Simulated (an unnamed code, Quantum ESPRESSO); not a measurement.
# CaHI (P4/nmm): what goes wrong in a phonon run

Wanted: the program's answer to mistakes in the inputs for CaHI (P4/nmm).

Calculated with Quantum ESPRESSO 7.5; DFT PBEsol, scalar-relativistic, plane waves, PseudoDojo norm-conserving pseudopotentials.

## (1) Set-up

The structure is tetragonal, space group P4/nmm (No. 129). The conventional cell has a = 3.970 Å, b = 3.970 Å, c = 8.746 Å, α = 90.00°, β = 90.00°, γ = 90.00°. Nearest to Ca lie 4 H at 2.31 Å and 5 I at 3.21 to 3.93 Å and 8 Ca at 3.68 to 3.97 Å. H has 4 Ca at 2.31 Å nearest. I has 5 Ca at 3.21 to 3.93 Å and 4 H at 3.38 Å nearest. Farther neighbours and most contacts between anions are not listed.

## (2) Self-consistent run for the response

Perturbation theory inherits every error of the wavefunctions, so the threshold is set near the limit of the arithmetic. With a gap, occupations are fixed, which also allows the response to an electric field.

The input, scf.in:

```
&CONTROL
  calculation = 'scf'
  prefix      = 'x'
  outdir      = './tmp'
  pseudo_dir  = './pseudo'
  tprnfor     = .true.
  tstress     = .true.
/
&SYSTEM
  ibrav       = 0
  nat         = 6
  ntyp        = 3
  ecutwfc     = 64.0
  occupations = 'fixed'
  nbnd        = 20
/
&ELECTRONS
  conv_thr         = 1.0d-12
  mixing_beta      = 0.7
  electron_maxstep = 100
/
ATOMIC_SPECIES
 Ca     40.0780  Ca.upf
 H       1.0080  H.upf
 I     126.9045  I.upf
CELL_PARAMETERS angstrom
     3.969863663    0.000000000    0.000000000
     0.000000000    3.969863663    0.000000000
     0.000000000    0.000000000    8.745559538
ATOMIC_POSITIONS crystal
 Ca     0.000000000   0.500000000   0.136157797
 Ca     0.500000000   0.000000000   0.863842203
 H      0.000000000   0.000000000   0.000000000
 H      0.500000000   0.500000000   0.000000000
 I      0.000000000   0.500000000   0.686481348
 I      0.500000000   0.000000000   0.313518652
K_POINTS automatic
 6 6 2 0 0 0
```

Started as:

```
OMP_NUM_THREADS=1 mpirun -n 8 pw.x -nk 8 -in scf.in > scf.out
```

The log of the run:

```text
[banners, grids, parts of the stress and lines that vanish by symmetry left out]
Program PWSCF v.7.5
     Message from routine setup:
     using ibrav=0 with symmetry is DISCOURAGED, use correct ibrav instead
[...]
kinetic-energy cutoff     =      64.0000  Ry
     charge density cutoff     =     256.0000  Ry
     scf convergence threshold =      1.0E-12
[...]
Exchange-correlation= PBESOL
                           (   1   4  10   8   0   0   0)
[...]
16 Sym. Ops., with inversion, found ( 8 have fractional translation)
[...]
number of k points=    20
[...]
c_bands:  1 eigenvalues not converged
[...]
End of self-consistent calculation
[...]
highest occupied, lowest unoccupied level (ev):     4.6970    7.7541
!    total energy              =    -209.18357626 Ry
[...]
convergence has been achieved in  14 iterations
[...]
atom    1 type  1   force =     0.00000000    0.00000000    0.00001584
     atom    2 type  1   force =     0.00000000    0.00000000   -0.00001584
     atom    3 type  2   force =     0.00000000    0.00000000    0.00000000
     atom    4 type  2   force =     0.00000000    0.00000000    0.00000000
     atom    5 type  3   force =     0.00000000    0.00000000    0.00000490
     atom    6 type  3   force =     0.00000000    0.00000000   -0.00000490
     Total force =     0.000023     Total SCF correction =     0.000002
[...]
total   stress  (Ry/bohr**3)                   (kbar)     P=       -0.53
[...]
XML data file, charge density, pseudopotentials, collected wavefunctions

   JOB DONE.
```

The job ended after 18 s (8 MPI ranks of Arm Neoverse V1, shared host; 2.3 min of CPU time).

This step gave:

```yaml
volume_per_atom: 22.97 Å³
pressure: -0.05333 GPa
gap_on_the_k_mesh: 3.057 eV
```

The cell stands at -0.053 GPa, close enough for phonons.

## (3) Linear response at Γ

At q = 0 one unit cell holds all displacements; symmetry groups them into irreducible representations that are solved one by one. The response to a field gives ε∞ and the Born charges, which polar modes need.

The input, ph.in:

```
phonons
&INPUTPH
  prefix = 'x'
  outdir = './tmp'
  fildyn = 'g.dyn'
  tr2_ph = 1.0d-18
  epsil  = .true.
/
0.000000000 0.000000000 0.000000000
```

Started as:

```
OMP_NUM_THREADS=1 mpirun -n 8 ph.x -nk 8 -in ph.in > ph.out
```

The log of the run:

```text
[banners, grids, parts of the stress and lines that vanish by symmetry left out]
[banner, memory and clock lines left out]
Program PHONON v.7.5

     ./tmp/x.save/

     IMPORTANT: XC functional enforced from input :
     Exchange-correlation= PBESOL
                           (   1   4  10   8   0   0   0)
     Any further DFT definition will be discarded
     Please, verify this is what you really want

     G-vector sticks info

     Reading collected, re-writing distributed wavefunctions in ./tmp/

     Number and degeneracy of irreps per q-point
       N         xq(1)         xq(2)         xq(3)   N irreps
       1   0.000000000   0.000000000   0.000000000      12
        1   1   1   2   2   2   1   1   1   2   2   2

     Calculation of q =    0.0000000   0.0000000   0.0000000

     phonons

     bravais-lattice index     =            0
     lattice parameter (alat)  =       7.5020  a.u.
     unit-cell volume          =     930.1123 (a.u.)^3
     number of atoms/cell      =            6
     number of atomic types    =            3
     kinetic-energy cut-off    =      64.0000  Ry
     charge density cut-off    =     256.0000  Ry
     convergence threshold     =      1.0E-18
     beta                      =       0.7000
     number of iterations used =            4
     Exchange-correlation= PBESOL
                           (   1   4  10   8   0   0   0)

     celldm(1)=    7.50196  celldm(2)=    0.00000  celldm(3)=    0.00000
     celldm(4)=    0.00000  celldm(5)=    0.00000  celldm(6)=    0.00000

     crystal axes: (cart. coord. in units of alat)
               a(1) = (  1.0000  0.0000  0.0000 )
               a(2) = (  0.0000  1.0000  0.0000 )
               a(3) = (  0.0000  0.0000  2.2030 )

     reciprocal axes: (cart. coord. in units 2 pi/alat)
               b(1) = (  1.0000  0.0000  0.0000 )
               b(2) = (  0.0000  1.0000  0.0000 )
               b(3) = (  0.0000  0.0000  0.4539 )

     Atoms inside the unit cell:

     Cartesian axes

     site n.  atom      mass           positions (alat units)
        1  Ca     40.0780   tau(    1) = (    0.00000    0.50000    0.29995  )
        2  Ca     40.0780   tau(    2) = (    0.50000    0.00000    1.90303  )
        3  H       1.0080   tau(    3) = (    0.00000    0.00000    0.00000  )
        4  H       1.0080   tau(    4) = (    0.50000    0.50000    0.00000  )
        5  I     126.9045   tau(    5) = (    0.00000    0.50000    1.51231  )
        6  I     126.9045   tau(    6) = (    0.50000    0.00000    0.69068  )

     Computing dynamical matrix for
                    q = (   0.0000000   0.0000000   0.0000000 )

     17 Sym.Ops. (with q -> -q+G )

     G cutoff =  364.9465  (  64229 G-vectors)     FFT grid: ( 40, 40, 90)
     number of k points=    20
                       cart. coord. in units 2pi/alat
        k(    1) = (   0.0000000   0.0000000   0.0000000), wk =   0.0277778
        k(    2) = (   0.0000000   0.0000000  -0.2269645), wk =   0.0277778
        k(    3) = (   0.0000000   0.1666667   0.0000000), wk =   0.1111111
        [... further k-points left out ...]

     PseudoPot. # 1 for Ca read from file:
     ./pseudo/Ca.upf
     Pseudo is Norm-conserving + core correction, Zval = 10.0

     PseudoPot. # 2 for H  read from file:
     ./pseudo/H.upf
     Pseudo is Norm-conserving, Zval =  1.0

     PseudoPot. # 3 for I  read from file:
     ./pseudo/I.upf
     Pseudo is Norm-conserving + core correction, Zval =  7.0

     Mode symmetry, D_4h(4/mmm) point group:

     Electric field:
     Dielectric constant
     Born effective charges as d Force / d E

     Atomic displacements:
     There are   12 irreducible representations

     Representation     1      1 modes -  To be done

     Representation     2      1 modes -  To be done

     Representation     3      1 modes -  To be done

     Representation     4      2 modes -  To be done

[...]
Representation    11      2 modes -  To be done

     Representation    12      2 modes -  To be done

     Alpha used in Ewald sum =   2.4000

     Electric Fields Calculation

      thresh= 1.000E-02 alpha_mix =  0.700 |ddv_scf|^2 =  7.803E-07

      [... iterations left out ...]
      thresh= 2.025E-10 alpha_mix =  0.700 |ddv_scf|^2 =  9.807E-19

     End of electric fields calculation

          Dielectric constant in cartesian axis

          (       4.773176125       0.000000000       0.000000000 )
          (       0.000000000       4.773176125       0.000000000 )
          (       0.000000000       0.000000000       4.517560537 )

          Effective charges (d Force / dE) in cartesian axis without acoustic sum rule applied (asr)

           atom    1  Ca    Mean Z*:        2.14196
      Ex  (        2.30445        0.00000        0.00000 )
      Ey  (        0.00000        2.30445        0.00000 )
      Ez  (        0.00000        0.00000        1.81697 )
           atom    2  Ca    Mean Z*:        2.14196
      Ex  (        2.30445        0.00000        0.00000 )
      Ey  (        0.00000        2.30445        0.00000 )
      Ez  (        0.00000        0.00000        1.81697 )
           atom    3  H     Mean Z*:       -0.94999
      Ex  (       -0.97963        0.00000        0.00000 )
      Ey  (        0.00000       -0.97963        0.00000 )
      Ez  (        0.00000        0.00000       -0.89072 )
           atom    4  H     Mean Z*:       -0.94999
      Ex  (       -0.97963        0.00000        0.00000 )
      Ey  (        0.00000       -0.97963        0.00000 )
      Ez  (        0.00000        0.00000       -0.89072 )
           atom    5  I     Mean Z*:       -1.21434
      Ex  (       -1.35090        0.00000        0.00000 )
      Ey  (        0.00000       -1.35090        0.00000 )
      Ez  (        0.00000        0.00000       -0.94123 )
           atom    6  I     Mean Z*:       -1.21434
      Ex  (       -1.35090        0.00000        0.00000 )
      Ey  (        0.00000       -1.35090        0.00000 )
      Ez  (        0.00000        0.00000       -0.94123 )

          Effective charges Sum: Mean:       -0.04475
             -0.05215        0.00000        0.00000
              0.00000       -0.05215        0.00000
              0.00000        0.00000       -0.02995

          Effective charges (d Force / dE) in cartesian axis with asr applied:
           atom    1  Ca    Mean Z*:        2.14942
      E*x (        2.31314        0.00000        0.00000 )
      E*y (        0.00000        2.31314        0.00000 )
      E*z (        0.00000        0.00000        1.82196 )
           atom    2  Ca    Mean Z*:        2.14942
      E*x (        2.31314        0.00000        0.00000 )
      E*y (        0.00000        2.31314        0.00000 )
      E*z (        0.00000        0.00000        1.82196 )
           atom    3  H     Mean Z*:       -0.94253
      E*x (       -0.97094        0.00000        0.00000 )
      E*y (        0.00000       -0.97094        0.00000 )
      E*z (        0.00000        0.00000       -0.88573 )
           atom    4  H     Mean Z*:       -0.94253
      E*x (       -0.97094        0.00000        0.00000 )
      E*y (        0.00000       -0.97094        0.00000 )
      E*z (        0.00000        0.00000       -0.88573 )
           atom    5  I     Mean Z*:       -1.20688
[...]
atom    6  I     Mean Z*:       -1.20688
[...]
Representation #   1 mode #   1

     Self-consistent Calculation

      thresh= 1.000E-02 alpha_mix =  0.700 |ddv_scf|^2 =  1.634E-05

      [... iterations left out ...]
      thresh= 2.972E-10 alpha_mix =  0.700 |ddv_scf|^2 =  2.069E-19

     End of self-consistent calculation

     Convergence has been achieved

     Representation #   2 mode #   2

     Self-consistent Calculation

[...]
[... iterations left out ...]
[...]
End of self-consistent calculation

     Convergence has been achieved

     Representation #   3 mode #   3

     Self-consistent Calculation

[...]
[... iterations left out ...]
[...]
End of self-consistent calculation

     Convergence has been achieved

     Representation #   4 modes #   4   5

     Self-consistent Calculation

[...]
End of self-consistent calculation

     Convergence has been achieved

     Representation #   5 modes #   6   7

[...]
Convergence has been achieved

     Representation #   6 modes #   8   9

[...]
Convergence has been achieved

     Representation #   7 mode #  10

[...]
Convergence has been achieved

     Representation #   8 mode #  11

[...]
Convergence has been achieved

     Representation #   9 mode #  12

[...]
Convergence has been achieved

     Representation #  10 modes #  13  14

[...]
Convergence has been achieved

     Representation #  11 modes #  15  16

     Self-consistent Calculation

[...]
[... iterations left out ...]
[...]
End of self-consistent calculation

     Convergence has been achieved

     Representation #  12 modes #  17  18

     Self-consistent Calculation

      thresh= 1.000E-02 alpha_mix =  0.700 |ddv_scf|^2 =  4.045E-07

      [... iterations left out ...]
      thresh= 6.772E-10 alpha_mix =  0.700 |ddv_scf|^2 =  5.526E-19

     End of self-consistent calculation

     Convergence has been achieved

     Number of q in the star =    1
     List of q in the star:
          1   0.000000000   0.000000000   0.000000000

          Dielectric constant in cartesian axis

          (       4.773176125       0.000000000       0.000000000 )
          (       0.000000000       4.773176125       0.000000000 )
          (       0.000000000       0.000000000       4.517560537 )

          Effective charges (d Force / dE) in cartesian axis without acoustic sum rule applied (asr)

           atom    1  Ca    Mean Z*:        2.14196
      Ex  (        2.30445        0.00000        0.00000 )
      Ey  (        0.00000        2.30445        0.00000 )
      Ez  (        0.00000        0.00000        1.81697 )
           atom    2  Ca    Mean Z*:        2.14196
      Ex  (        2.30445        0.00000        0.00000 )
      Ey  (        0.00000        2.30445        0.00000 )
      Ez  (        0.00000        0.00000        1.81697 )
           atom    3  H     Mean Z*:       -0.94999
      Ex  (       -0.97963        0.00000        0.00000 )
      Ey  (        0.00000       -0.97963        0.00000 )
      Ez  (        0.00000        0.00000       -0.89072 )
           atom    4  H     Mean Z*:       -0.94999
      Ex  (       -0.97963        0.00000        0.00000 )
      Ey  (        0.00000       -0.97963        0.00000 )
      Ez  (        0.00000        0.00000       -0.89072 )
           atom    5  I     Mean Z*:       -1.21434
      Ex  (       -1.35090        0.00000        0.00000 )
      Ey  (        0.00000       -1.35090        0.00000 )
      Ez  (        0.00000        0.00000       -0.94123 )
           atom    6  I     Mean Z*:       -1.21434
      Ex  (       -1.35090        0.00000        0.00000 )
      Ey  (        0.00000       -1.35090        0.00000 )
      Ez  (        0.00000        0.00000       -0.94123 )

          Effective charges Sum: Mean:       -0.04475
             -0.05215        0.00000        0.00000
              0.00000       -0.05215        0.00000
              0.00000        0.00000       -0.02995

          Effective charges (d Force / dE) in cartesian axis with asr applied:
           atom    1  Ca    Mean Z*:        2.14942
[...]
atom    2  Ca    Mean Z*:        2.14942
[...]
atom    3  H     Mean Z*:       -0.94253
[...]
atom    4  H     Mean Z*:       -0.94253
[...]
atom    5  I     Mean Z*:       -1.20688
      E*x (       -1.34221        0.00000        0.00000 )
      E*y (        0.00000       -1.34221        0.00000 )
      E*z (        0.00000        0.00000       -0.93624 )
           atom    6  I     Mean Z*:       -1.20688
      E*x (       -1.34221        0.00000        0.00000 )
      E*y (        0.00000       -1.34221        0.00000 )
      E*z (        0.00000        0.00000       -0.93624 )

     Diagonalizing the dynamical matrix

     q = (    0.000000000   0.000000000   0.000000000 )

 **************************************************************************
     freq (    1) =      -0.111395 [THz] =      -3.715722 [cm-1]
     freq (    2) =      -0.111395 [THz] =      -3.715722 [cm-1]
     freq (    3) =      -0.103973 [THz] =      -3.468163 [cm-1]
     freq (    4) =       1.716811 [THz] =      57.266639 [cm-1]
     freq (    5) =       1.716811 [THz] =      57.266639 [cm-1]
     freq (    6) =       2.028806 [THz] =      67.673689 [cm-1]
     freq (    7) =       3.717581 [THz] =     124.005141 [cm-1]
     freq (    8) =       3.717581 [THz] =     124.005141 [cm-1]
     freq (    9) =       4.074111 [THz] =     135.897720 [cm-1]
     freq (   10) =       5.401588 [THz] =     180.177589 [cm-1]
     freq (   11) =       5.401588 [THz] =     180.177589 [cm-1]
     freq (   12) =       6.114593 [THz] =     203.960870 [cm-1]
     freq (   13) =      24.491466 [THz] =     816.947361 [cm-1]
     freq (   14) =      24.491466 [THz] =     816.947361 [cm-1]
     freq (   15) =      25.830294 [THz] =     861.605866 [cm-1]
     freq (   16) =      27.327309 [THz] =     911.540906 [cm-1]
     freq (   17) =      27.327309 [THz] =     911.540906 [cm-1]
     freq (   18) =      28.540952 [THz] =     952.023692 [cm-1]
 **************************************************************************

     Mode symmetry, D_4h(4/mmm) point group:

     freq (   1-   2) =         -3.7  [cm-1]   --> E_u  X_5' M_5'  I
     freq (   3-   3) =         -3.5  [cm-1]   --> A_2u X_4' M_4'  I
     freq (   4-   5) =         57.3  [cm-1]   --> E_g  X_5  M_5   R
     freq (   6-   6) =         67.7  [cm-1]   --> A_1g X_1  M_1   R
     freq (   7-   8) =        124.0  [cm-1]   --> E_u  X_5' M_5'  I
     freq (   9-   9) =        135.9  [cm-1]   --> A_2u X_4' M_4'  I
     freq (  10-  11) =        180.2  [cm-1]   --> E_g  X_5  M_5   R
     freq (  12-  12) =        204.0  [cm-1]   --> A_1g X_1  M_1   R
     freq (  13-  14) =        816.9  [cm-1]   --> E_u  X_5' M_5'  I
     freq (  15-  15) =        861.6  [cm-1]   --> B_1g X_2  M_2   R
     freq (  16-  17) =        911.5  [cm-1]   --> E_g  X_5  M_5   R
     freq (  18-  18) =        952.0  [cm-1]   --> A_2u X_4' M_4'  I
```

Run time: 11 min. Hardware: 8 MPI ranks.

Numbers from this step:

| Quantity | Value |
| --- | --- |
| miss of the charge sum rule | 0.05216 e |
| largest acoustic frequency at the zone centre before the sum rule | -3.72 cm⁻¹ |
| highest optical zone-centre mode (no LO-TO term) | 952.0 cm⁻¹ |
| lowest optical zone-centre mode | 57.27 cm⁻¹ |
| mean high-frequency dielectric constant | 4.688 |
| largest Born charge in size (third of the trace) | 2.142 e |

[end of part 1 of 2]

[Host names and launcher messages were left out of these logs when they were recorded.]

[Logs are printed without paths, hosts, clocks, repeated set-up lines and the standing remarks that a program may print on its own settings, such as how far it seeks lower states.]

[Hosts, paths, dates, database ids (printed as entryN), source tags and the programs' standing remarks are cut or masked in the printed files.]
